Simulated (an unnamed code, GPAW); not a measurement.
# Optical response of a layer of VO2 (model structure), part 2 of 2

Wanted: the polarisability per area and the absorbance of a VO2 (model structure) sheet. The structure is a model built here, which may or may not match a known phase. The cell is first relaxed with the unnamed code.

GPAW 26.7.0; DFT, revPBE, plane-wave PAW (GPAW data sets), scalar-relativistic, RPA, optical limit.

So far: Set-up; Relaxation.

## 3. Ground state

First the ground state: is it a metal or has it a gap?

This step: DFT, revPBE, plane-wave PAW (GPAW data sets), scalar-relativistic, ground state (GPAW 26.7.0).

The cell differs from the one that the last finished run ended in (c 28.578 → 18.962 Å).

Contents of gs.py:

```python
from ase import Atoms
from ase.dft.bandgap import bandgap
from gpaw import GPAW, PW, FermiDirac

atoms = Atoms(['V', 'O', 'O'],
              cell=[[2.756903341519, -0.000000003080, 0.000000000000],
                    [-1.378451668092, 2.387548331074, 0.000000000000],
                    [0.000000000000, 0.000000000000, 18.961664740000]],
              scaled_positions=[[1.000000000000, 1.000000000000, 0.500000000000],
                                [0.333333333333, 0.666666666667, 0.559967629200],
                                [0.333333333333, 0.666666666667, 0.440032370800]],
              pbc=[True, True, False])
atoms.set_initial_magnetic_moments([2.0, 0.0, 0.0])
atoms.calc = GPAW(mode=PW(450), xc='revPBE', kpts={'size': (9, 9, 1), 'gamma': True},
                  occupations=FermiDirac(0.05), maxiter=150, txt='gs.txt')
print('energy (eV)', atoms.get_potential_energy())
print('Fermi level (eV)', atoms.calc.get_fermi_level())
print('valence electrons', atoms.calc.get_number_of_electrons())
print('gap (eV)', bandgap(atoms.calc, output=None)[0])
print('direct gap (eV)', bandgap(atoms.calc, direct=True, output=None)[0])
print('moments', atoms.get_magnetic_moments().round(3).tolist())
atoms.calc.write('gs.gpw')
```

Command:

```
$ OMP_NUM_THREADS=1 python gs.py
```

Numbers of over 12 decimals in the logs are rounded to 6 here.

What it wrote:

```text
__  _  _
 | _ |_)|_||  |
 |__||  | ||/\| - 26.7.0

Versions:
  Python: 3.12.14
  ASE:    3.29.0
  Numpy:  2.5.5
  Scipy:  1.18.1
  Libxc:  7.0.0

Input parameters:
  mode=PW(ecut=450.000000),
  kpts=MonkhorstPack(size=(9, 9, 1), gamma=True),
  maxiter=150,
  occupations=Occupations(name='fermi-dirac', width=0.05, fixmagmom=False),
  xc=XC(name='revPBE')

Diagonalizing LCAO Hamiltonian
Converting LCAO to pw mode

       O
           V

       O

Atoms  # Å, Bohr magnetons
|   | symbol |        x |        y |         z |    initial magnetic moments |
| 0 |      V | 1.378452 | 2.387548 |  9.480832 | ( 0.0000,  0.0000,  2.0000) |
| 1 |      O | 0.000000 | 1.591699 | 10.617918 | ( 0.0000,  0.0000,  0.0000) |
| 2 |      O | 0.000000 | 1.591699 |  8.343746 | ( 0.0000,  0.0000,  0.0000) |

Unit cell  # Å
| periodic |         x |         y |         z |   lengths |     angles |
|      yes |  2.756903 | -0.000000 |  0.000000 |  2.756903 |  90.000000 |
|      yes | -1.378452 |  2.387548 |  0.000000 |  2.756903 |  90.000000 |
|       no |  0.000000 |  0.000000 | 18.961665 | 18.961665 | 120.000000 |

Number of symmetries: 12
Symmetry operations  # r_c * U_cc + t_c -> r_c
|    | kind |            matrix            |
|  0 |  σ   |  1, 1, 0,  0,-1, 0,  0, 0, 1 |
|  1 |  C2  |  1, 1, 0,  0,-1, 0,  0, 0,-1 |
|  2 |  E   |  1, 0, 0,  0, 1, 0,  0, 0, 1 |
|  3 |  σ   |  1, 0, 0,  0, 1, 0,  0, 0,-1 |
|  4 |  C3  |  0, 1, 0, -1,-1, 0,  0, 0, 1 |
|  5 |  S3  |  0, 1, 0, -1,-1, 0,  0, 0,-1 |
|  6 |  σ   |  0,-1, 0, -1, 0, 0,  0, 0, 1 |
|  7 |  C2  |  0,-1, 0, -1, 0, 0,  0, 0,-1 |
|  8 |  σ   | -1, 0, 0,  1, 1, 0,  0, 0, 1 |
|  9 |  C2  | -1, 0, 0,  1, 1, 0,  0, 0,-1 |
| 10 |  C3  | -1,-1, 0,  1, 0, 0,  0, 0, 1 |
| 11 |  S3  | -1,-1, 0,  1, 0, 0,  0, 0,-1 |

BZ-sampling:
  Number of BZ points: 81
  Number of IBZ points: 12

  Monkhorst-Pack size: [9, 9, 1]
  Monkhorst-Pack shift: [0, 0, 0]

K-points  # in reciprocal-cell coordinates
|     |                                coordinates |     weight |
|   0 | (  0.00000000,   0.00000000,   0.00000000) | 0.01234568 |
|   1 | (  0.11111111,   0.00000000,   0.00000000) | 0.07407407 |
|   2 | (  0.22222222,  -0.11111111,   0.00000000) | 0.07407407 |
|   3 | (  0.22222222,   0.00000000,   0.00000000) | 0.07407407 |
|   4 | (  0.33333333,  -0.11111111,   0.00000000) | 0.14814815 |
|   5 | (  0.33333333,   0.00000000,   0.00000000) | 0.07407407 |
|   6 | (  0.33333333,   0.33333333,   0.00000000) | 0.02469136 |
|   7 | (  0.44444444,  -0.22222222,   0.00000000) | 0.07407407 |
|   8 | (  0.44444444,  -0.11111111,   0.00000000) | 0.14814815 |
|   9 | (  0.44444444,   0.00000000,   0.00000000) | 0.07407407 |
| ... |                                            |            |
|  11 | (  0.44444444,   0.44444444,   0.00000000) | 0.07407407 |

Plane wave coefficients: 2721
Cutoff: 450.000000 eV

Spin-components: 2 (collinear spins)
Bands:           21
Projectors:      16
Spin-degeneracy: 1
Datatype:        complex128

Parallelization:
  kpt:    1
  domain: 1
  band:   1

Density:
  Valence electrons: 25.0
  Components: 2
  Grid points: [14 14 96]
  Charge: 0.0  # |e|

Potential:
  Grid points: [14 14 96]

species:
  V:
    name:    Vanadium
    id:
    Z:       23.0
    valence: 13
    core:    10
    charge:  0.0  # [|e|]
    compensation charges:
      type: gauss
      rc: 0.37  # [Å]
      lmax: 2
    cutoffs:
      filter: 2.14  # [Å]
      core: 0.96  # [Å]
    projectors
    | kind |    occ | energy [eV] | rcut [Å] |
    |   3s |  2.000 |     -70.282 |    1.254 |
    |   4s |  2.000 |      -4.656 |    1.254 |
    |   3p |  6.000 |     -44.052 |    1.281 |
    |   4p |  0.000 |      -1.427 |    1.281 |
    |   3d |  3.000 |      -5.113 |    1.169 |
    |    d |        |      22.099 |    1.169 |

    Using partial waves for V as LCAO basis

  O:
    name:    Oxygen
    id:
    Z:       8.0
    valence: 6
    core:    2
    charge:  0.0  # [|e|]
    compensation charges:
      type: gauss
      rc: 0.21  # [Å]
      lmax: 2
    cutoffs:
      filter: 1.17  # [Å]
      core: 0.83  # [Å]
    projectors
    | kind |    occ | energy [eV] | rcut [Å] |
    |   2s |  2.000 |     -23.998 |    0.688 |
    |   2p |  4.000 |      -8.969 |    0.598 |
    |    s |        |       3.214 |    0.688 |
    |    p |        |      18.243 |    0.598 |
    |    d |        |       0.000 |    0.619 |

    Using partial waves for O as LCAO basis

Reference energy: -29908.940523  # eV

eigensolver:
  PPCG
  Converge bands: occupied
  niter=2

density mixing:
  MSR1-Mixer
  Pratt-step length: 0.05
  Maximum mixing coefficient: 0.75
  Old densities: 10
  SVD Regularization: 0.005
  Good broyden scale: 1.0
  Trust region scale: 1.0
  Backstep threshold: 4.0
  History deletion threshold: 6.0
  Fourier metric: weight=20.0, sigma=0.015

occupation numbers:
  Fermi-Dirac:
    width: 0.0500  # eV

poisson solver:
  ecut: 3600.000000  # eV

xc functional:
  name: revPBE with 2 nearest neighbor stencil

convergence criteria:
- Maximum [total energy] change in last 3 cyles: 0.0005 eV / valence electron
- Maximum integral of absolute [dens]ity change: 0.0001 electrons / valence electron
- Maximum integral of absolute [eigenst]ate change: 4e-08 eV^2 / valence electron
maximum number of iterations: 150

SCF iterations
|iter     |      energy | eigst |  dens |  magmom |
|iter:   1||  -24.886475 | +0.30 |       |  +2.0014|
|iter:   2||  -23.594193 | -1.27 | -0.74 |  +1.9484|
|iter:   3||  -22.231620 | -0.76 | -0.81 |  +1.5466|
|iter:   4||  -22.155993 | -1.70 | -1.15 |  +1.3553|
|iter:   5||  -22.191348 | -2.06 | -1.30 |  +0.9454|
|iter:   6||  -22.187388 | -2.77 | -1.75 |  +0.8105|
|iter:   7||  -22.189183c| -3.64 | -2.23 |  +0.7769|
|iter:   8||  -22.189876c| -3.87 | -2.49 |  +0.7489|
|iter:   9||  -22.189867c| -4.76 | -2.93 |  +0.7398|
|iter:  10||  -22.189836c| -5.05 | -3.35 |  +0.7295|
|iter:  11||  -22.189776c| -5.40 | -3.63 |  +0.7185|
|iter:  12||  -22.189769c| -6.36 | -4.15c|  +0.7172|
|iter:  13||  -22.189773c| -7.23 | -4.64c|  +0.7179|
|iter:  14||  -22.189773c| -7.79c| -5.36c|  +0.7178|

Converged in 14 steps
Energy contributions relative to reference atoms: (reference = -29908.940523)

Energy contributions:
  Kinetic:           4.537645
  Coulomb:          -7.785897
  Zero:              0.097435
  External:          0.000000
  Xc:              -19.031887
  Entropy:          -0.014139
  Spinorbit:         0.000000
  ----------------------------
  Free energy:     -22.196842
  Extrapolated:    -22.189773

dipole moment: (-4.322194, -5.306773, 0.000005)  # |e|*Ang

Total magnetic moment: (0.000000, 0.000000, 0.717795)

Local magnetic moments
|        x |        y |         z |
| 0.000000 | 0.000000 |  0.640362 |  # V    0
| 0.000000 | 0.000000 | -0.009197 |  # O    1
| 0.000000 | 0.000000 | -0.009197 |  # O    2

Fermi level: -4.201
Eigenvalues  # (at kpt = [0.000, 0.000, 0.000])
| band index |      eig [eV] | occ [0-1] |      eig [eV] | occ [0-1] |
|          0 |       -69.746 |     1.000 |       -69.083 |     1.000 |
|        ... |               |           |               |           |
|          4 |       -23.840 |     1.000 |       -23.823 |     1.000 |
|          5 |       -22.104 |     1.000 |       -22.111 |     1.000 |
|          6 |       -10.327 |     1.000 |       -10.032 |     1.000 |
|          7 |        -8.360 |     1.000 |        -8.106 |     1.000 |
|          8 |        -8.360 |     1.000 |        -8.105 |     1.000 |
|          9 |        -6.974 |     1.000 |        -6.896 |     1.000 |
|         10 |        -6.974 |     1.000 |        -6.895 |     1.000 |
|         11 |        -5.844 |     1.000 |        -5.839 |     1.000 |
|         12 |        -3.325 |     0.000 |        -2.491 |     0.000 |
|         13 |        -1.798 |     0.000 |        -1.492 |     0.000 |
|         14 |        -1.797 |     0.000 |        -1.492 |     0.000 |
|         15 |        -1.764 |     0.000 |        -1.358 |     0.000 |
|         16 |        -1.764 |     0.000 |        -1.357 |     0.000 |
|         17 |         1.645 |     0.000 |         2.078 |     0.000 |
|         18 |         2.814 |     0.000 |         2.819 |     0.000 |
|         19 |         2.847 |     0.000 |         2.937 |     0.000 |
|         20 |         3.648 |     0.000 |         3.738 |     0.000 |

No gap
No difference between direct/indirect transitions
vacuum-level: 3.252  # V

--- standard output ---
energy (eV) -22.189773
Fermi level (eV) -4.201315
valence electrons 25.0
gap (eV) 0.0
direct gap (eV) 0.0
moments [0.64, -0.009, -0.009]
```

Read-outs, printed or worked out from the files:

* energy: -22.19 eV
* Fermi energy: -4.201 eV
* electrons: 25
* site moments: 0.64, -0.009, -0.009 μB

There are states at the Fermi level within the smearing, so the occupations stay smeared and the carriers get a Drude term.

## 4. Bands for the response

At the fixed density, many empty bands are solved on the mesh of the response, since the spectrum sums over them.

This step: DFT, revPBE, plane-wave PAW (GPAW data sets), scalar-relativistic, bands at fixed density (GPAW 26.7.0).

Contents of nscf.py:

```python
from ase.dft.bandgap import bandgap
from gpaw import GPAW, FermiDirac

calc = GPAW('gs.gpw').fixed_density(kpts={'size': (32, 32, 1), 'gamma': True}, nbands=47, convergence={'bands': 41},
                                    occupations=FermiDirac(0.05), txt='nscf.txt')
print('gap (eV)', bandgap(calc, output=None)[0])
print('direct gap (eV)', bandgap(calc, direct=True, output=None)[0])
print('top band over the Fermi level (eV)', min(calc.get_eigenvalues(kpt=k)[40] for k in range(len(calc.get_ibz_k_points()))) - calc.get_fermi_level())
calc.write('full.gpw', mode='all')
```

Command:

```
$ OMP_NUM_THREADS=1 python nscf.py
```

What it wrote:

```text
Diagonalizing LCAO Hamiltonian
Converting LCAO to pw mode
convergence criteria:
- Maximum integral of absolute [eigenst]ate change: 4e-08 eV^2 / valence electron
maximum number of iterations: 150

SCF iterations
|iter     |      energy | eigst |  dens |  magmom |
|iter:   1||             | +3.35 |       |  +0.7178|
|iter:   2||             | +2.05 |       |  +0.7178|
|iter:   3||             | +1.21 |       |  +0.7178|
|iter:   4||             | +0.30 |       |  +0.7178|
|iter:   5||             | -0.58 |       |  +0.7178|
|iter:   6||             | -1.48 |       |  +0.7178|
|iter:   7||             | -2.28 |       |  +0.7178|
|iter:   8||             | -3.07 |       |  +0.7178|
|iter:   9||             | -3.78 |       |  +0.7178|
|iter:  10||             | -4.47 |       |  +0.7178|
|iter:  11||             | -5.08 |       |  +0.7178|
|iter:  12||             | -5.68 |       |  +0.7178|
|iter:  13||             | -6.17 |       |  +0.7178|
|iter:  14||             | -6.80 |       |  +0.7178|
|iter:  15||             | -7.33 |       |  +0.7178|
|iter:  16||             | -7.97c|       |  +0.7178|
SCF steps: 16
  __  _  _
 | _ |_)|_||  |
 |__||  | ||/\| - 26.7.0

Versions:
  Python: 3.12.14
  ASE:    3.29.0
  Numpy:  2.5.5
  Scipy:  1.18.1
  Libxc:  7.0.0

Input parameters:
  mode=PW(ecut=450.000000),
  convergence={'bands': 41},
  gpts=array([14, 14, 96]),
  kpts=MonkhorstPack(size=(32, 32, 1), gamma=True),
  maxiter=150,
  nbands=47,
  occupations=Occupations(name='fermi-dirac', width=0.05, fixmagmom=False),
  parallel={},
  xc=XC(name='revPBE')

--- standard output ---
gap (eV) 0.0
direct gap (eV) 0.0
top band over the Fermi level (eV) 20.729228
```

## 5. Dielectric function, RPA

Local fields let the induced charge screen the field inside the cell, which as a rule lowers ε, most along directions where the density is uneven.

This step: DFT, revPBE, plane-wave PAW (GPAW data sets), scalar-relativistic, RPA, optical limit (GPAW 26.7.0).

Contents of df.py:

```python
from gpaw.response.df import DielectricFunction

df = DielectricFunction('full.gpw', frequencies={'type': 'nonlinear', 'domega0': 0.03, 'omega2': 8},
                        ecut=50,
                        eta=0.15,
                        nbands=41,
                        truncation='2D',
                        rate=0.2,
                        txt='df.txt')
for direction in ['x', 'z']:
    df.get_polarizability(xc='RPA', direction=direction, filename=f'df_{direction}.csv')
```

Command:

```
$ OMP_NUM_THREADS=1 python df.py
```

What it wrote:

```text
Using integrator: PointIntegrator
NonLinearFrequencyDescriptor(from 0.000 to 96.040 eV, 537 points)
Nonperiodic BCs:  [False False  True]
Using integrator: PointIntegrator
NonLinearFrequencyDescriptor(from 0.000 to 96.040 eV, 537 points)
Nonperiodic BCs:  [False False  True]
Using integrator: PointIntegrator

Calculating chi0 body with:
    Ground state adapter containing:
    Number of spins: 2
    Number of kpoints: 1024
    Number of irreducible kpoints: 102
    Number of completely occupied states: 12
    Number of partially occupied states: 13

    Linear response parametrization:
    q_c: [0.0, 0.0, 0.0]
    Number of frequency points: 537
    Planewave cutoff: 50.0
    Number of bands: 41
    Number of planewaves: 111
    Broadening (eta): 0.15

Integrating chi0 body.

Symmetries of q_c:
    Direct symmetries (Uq -> q): 12
    Indirect symmetries (TUq -> q): 12
In total 24 allowed symmetries.

102 groups of equivalent kpoints. 90.0390625% reduction.

Integral kind: spectral function

Calculating chi0 optical extensions with:
    Ground state adapter containing:
    Number of spins: 2
    Number of kpoints: 1024
    Number of irreducible kpoints: 102
    Number of completely occupied states: 12
    Number of partially occupied states: 13

    Linear response parametrization:
    Number of frequency points: 537
    Planewave cutoff: 50.0
    Number of bands: 41
    Number of planewaves: 111
    Broadening (eta): 0.15
Integrating chi0 head and wings.

Symmetries of q_c:
    Direct symmetries (Uq -> q): 12
    Indirect symmetries (TUq -> q): 12
In total 24 allowed symmetries.

102 groups of equivalent kpoints. 90.0390625% reduction.

Integral kind: spectral function wings

Calculating drude chi0 with:
    Number of frequency points:537
    Plasma frequency decay rate: 0.2 eV

    Ground state adapter containing:
    Number of spins: 2
    Number of kpoints: 1024
    Number of irreducible kpoints: 102
    Number of completely occupied states: 12
    Number of partially occupied states: 13

Symmetries of q_c:
    Direct symmetries (Uq -> q): 12
    Indirect symmetries (TUq -> q): 12
In total 24 allowed symmetries.

102 groups of equivalent kpoints. 90.0390625% reduction.

Integral kind: intraband
Plasma frequency:
[[1.21-0.j 0.  +0.j 0.  +0.j]
 [0.  +0.j 1.21-0.j 0.  +0.j]
 [0.  +0.j 0.  +0.j 0.  +0.j]]
```

Read-outs, printed or worked out from the files:

```
strongest absorbance peak : 5.846 eV
peak absorbance           : 12.29 %
```

Some rows of df_x.csv (energy; Re and Im without local fields; Re and Im with them):

```text
0.000000, 59.267001, -0.000000, 59.208187, -0.000000
0.555532, -1.129873, 4.166873, -1.192000, 4.164669
1.143969, 3.022264, 1.041417, 2.938682, 1.022465
1.768324, 4.108213, 2.648856, 4.096189, 2.556017
2.431988, 1.374973, 4.429790, 1.545866, 4.571029
3.138794, 0.622884, 1.959854, 0.416952, 1.988111
3.893091, 2.132540, 1.858917, 1.951245, 1.830927
4.699832, 1.379577, 2.980154, 1.267549, 2.808211
5.564682, 0.999246, 3.876881, 1.048637, 3.555700
6.494155, -0.884865, 3.280319, -0.828990, 3.241999
7.495775, -1.768498, 1.644507, -1.688311, 1.607259
8.578281, -1.190240, 0.652327, -1.179174, 0.664448
9.751884, -0.499987, 0.154747, -0.505852, 0.152256
11.028587, -0.226437, 0.365358, -0.231763, 0.353584
12.422601, -0.163121, 0.421049, -0.168118, 0.409801
13.950874, -0.181965, 0.415449, -0.191201, 0.406564
15.633783, -0.043493, 0.284853, -0.066378, 0.258857
17.496047, 0.100665, 0.333116, 0.075202, 0.297798
19.567954, 0.048721, 0.623368, 0.060233, 0.539445
```

The absorbance of the free sheet, E ∥ x by photon energy; read off at these points:

| photon energy (eV) | absorbance of the free sheet, E ∥ x (%) |
| --- | --- |
| 1.00 | 0.703 |
| 1.50 | 1.81 |
| 2.00 | 4.60 |
| 2.50 | 6.69 |
| 3.00 | 4.16 |
| 3.50 | 2.50 |
| 4.00 | 4.97 |
| 4.50 | 7.44 |
| 5.00 | 7.82 |
| 5.50 | 10.6 |
| 5.87 | 12.3 |
| 6.00 | 11.9 |
| 6.50 | 11.8 |
| 7.00 | 9.79 |
| 7.50 | 7.09 |
| 8.00 | 4.60 |
| 8.50 | 3.55 |
| 9.00 | 1.94 |
| 9.50 | 1.02 |
| 10.00 | 1.33 |
| 10.50 | 2.37 |
| 11.00 | 2.41 |
| 11.50 | 2.71 |
| 12.00 | 3.02 |
| 12.50 | 3.13 |
| 13.00 | 3.32 |
| 13.50 | 3.54 |
| 13.77 | 3.67 |
| 14.00 | 3.49 |
| 14.50 | 3.08 |
| 15.00 | 2.41 |
| 15.50 | 2.37 |
| 16.00 | 2.56 |
| 16.50 | 2.75 |
| 17.00 | 2.71 |
| 17.50 | 3.22 |
| 18.00 | 3.74 |
| 18.50 | 4.72 |
| 19.00 | 5.47 |
| 19.50 | 6.19 |

The Im polarisability per area has structure finer than the step of the table below, so its rows give means over 1 eV, whole bins alone (the curve runs from 0.619 to 19.9 eV). Peaks (eV: height): E ∥ x 2.4: 4.57, 5.8: 3.80; E ∥ z 13.9: 0.362.

The Im polarisability per area by photon energy; means over each step:

| photon energy (eV) | E ∥ x (Å) | E ∥ z (Å) |
| --- | --- | --- |
| 2 | 3.52 | 0.0144 |
| 3 | 2.39 | 0.00773 |
| 4 | 1.99 | 0.0194 |
| 5 | 2.86 | 0.0112 |
| 6 | 3.51 | 0.00744 |
| 7 | 2.46 | 0.0197 |
| 8 | 1.05 | 0.0328 |
| 9 | 0.395 | 0.0325 |
| 10 | 0.239 | 0.0445 |
| 11 | 0.364 | 0.0526 |
| 12 | 0.401 | 0.142 |
| 13 | 0.416 | 0.241 |
| 14 | 0.405 | 0.291 |
| 15 | 0.273 | 0.137 |
| 16 | 0.262 | 0.112 |
| 17 | 0.271 | 0.123 |
| 18 | 0.345 | 0.143 |
| 19 | 0.480 | 0.131 |

The Re polarisability per area by photon energy:

| photon energy (eV) | E ∥ x (Å) | E ∥ z (Å) |
| --- | --- | --- |
| 1 | 2.23 | 0.243 |
| 2 | 3.94 | 0.227 |
| 3 | 0.510 | 0.241 |
| 4 | 2.00 | 0.230 |
| 5 | 1.25 | 0.234 |
| 6 | -0.250 | 0.250 |
| 7 | -1.68 | 0.274 |
| 8 | -1.39 | 0.265 |
| 9 | -1.05 | 0.279 |
| 10 | -0.337 | 0.289 |
| 11 | -0.236 | 0.337 |
| 12 | -0.158 | 0.385 |
| 13 | -0.147 | 0.339 |
| 14 | -0.189 | 0.122 |
| 15 | -0.176 | 0.137 |
| 16 | -0.0559 | 0.187 |
| 17 | 0.0274 | 0.216 |
| 18 | 0.0935 | 0.224 |
| 19 | 0.0795 | 0.204 |

## 6. What came out

| Property | Result |
| --- | --- |
| strongest absorbance peak | 5.85 eV |
| peak absorbance | 12.3 % |

At this level (revPBE, RPA) the VO2 sheet is metallic or nearly so and absorbs 6.0 % of green light at normal incidence. In the base run the highest peak of the absorbance, the carriers’ rise at the lowest energies apart, is 12.3 % of normally incident light, at 5.85 eV (E ∥ x, up to 20 eV). The carriers' damping of 0.2 eV is typed, not computed; it shapes the response at the lowest energies. The magnetic state comes from one start and need not be the lowest. The sum runs over mesh points, so small or evenly spaced maxima can still be ripples of the mesh. GPAW gives the polarisability directly, with the Coulomb interaction cut off across the sheet. In this version of GPAW the matrix elements of the optical limit are incomplete, which can lower ε − 1 by up to a tenth where first-row anions or d states rule, and shift it by more in d metals. GPAW's carrier term has the form −ωp²/(ω + i·rate)², which damps like twice the rate and fails at low energy, so the curves leave the lowest energies out.

[Machine, clock and banner lines and Python warnings are left out of the logs.]

[Logs are printed without paths, hosts, clocks, repeated set-up lines and the standing remarks that a program may print on its own settings, such as how far it seeks lower states.]

[Hosts, paths, dates, database ids (printed as entryN), source tags and the programs' standing remarks are cut or masked in the printed files.]
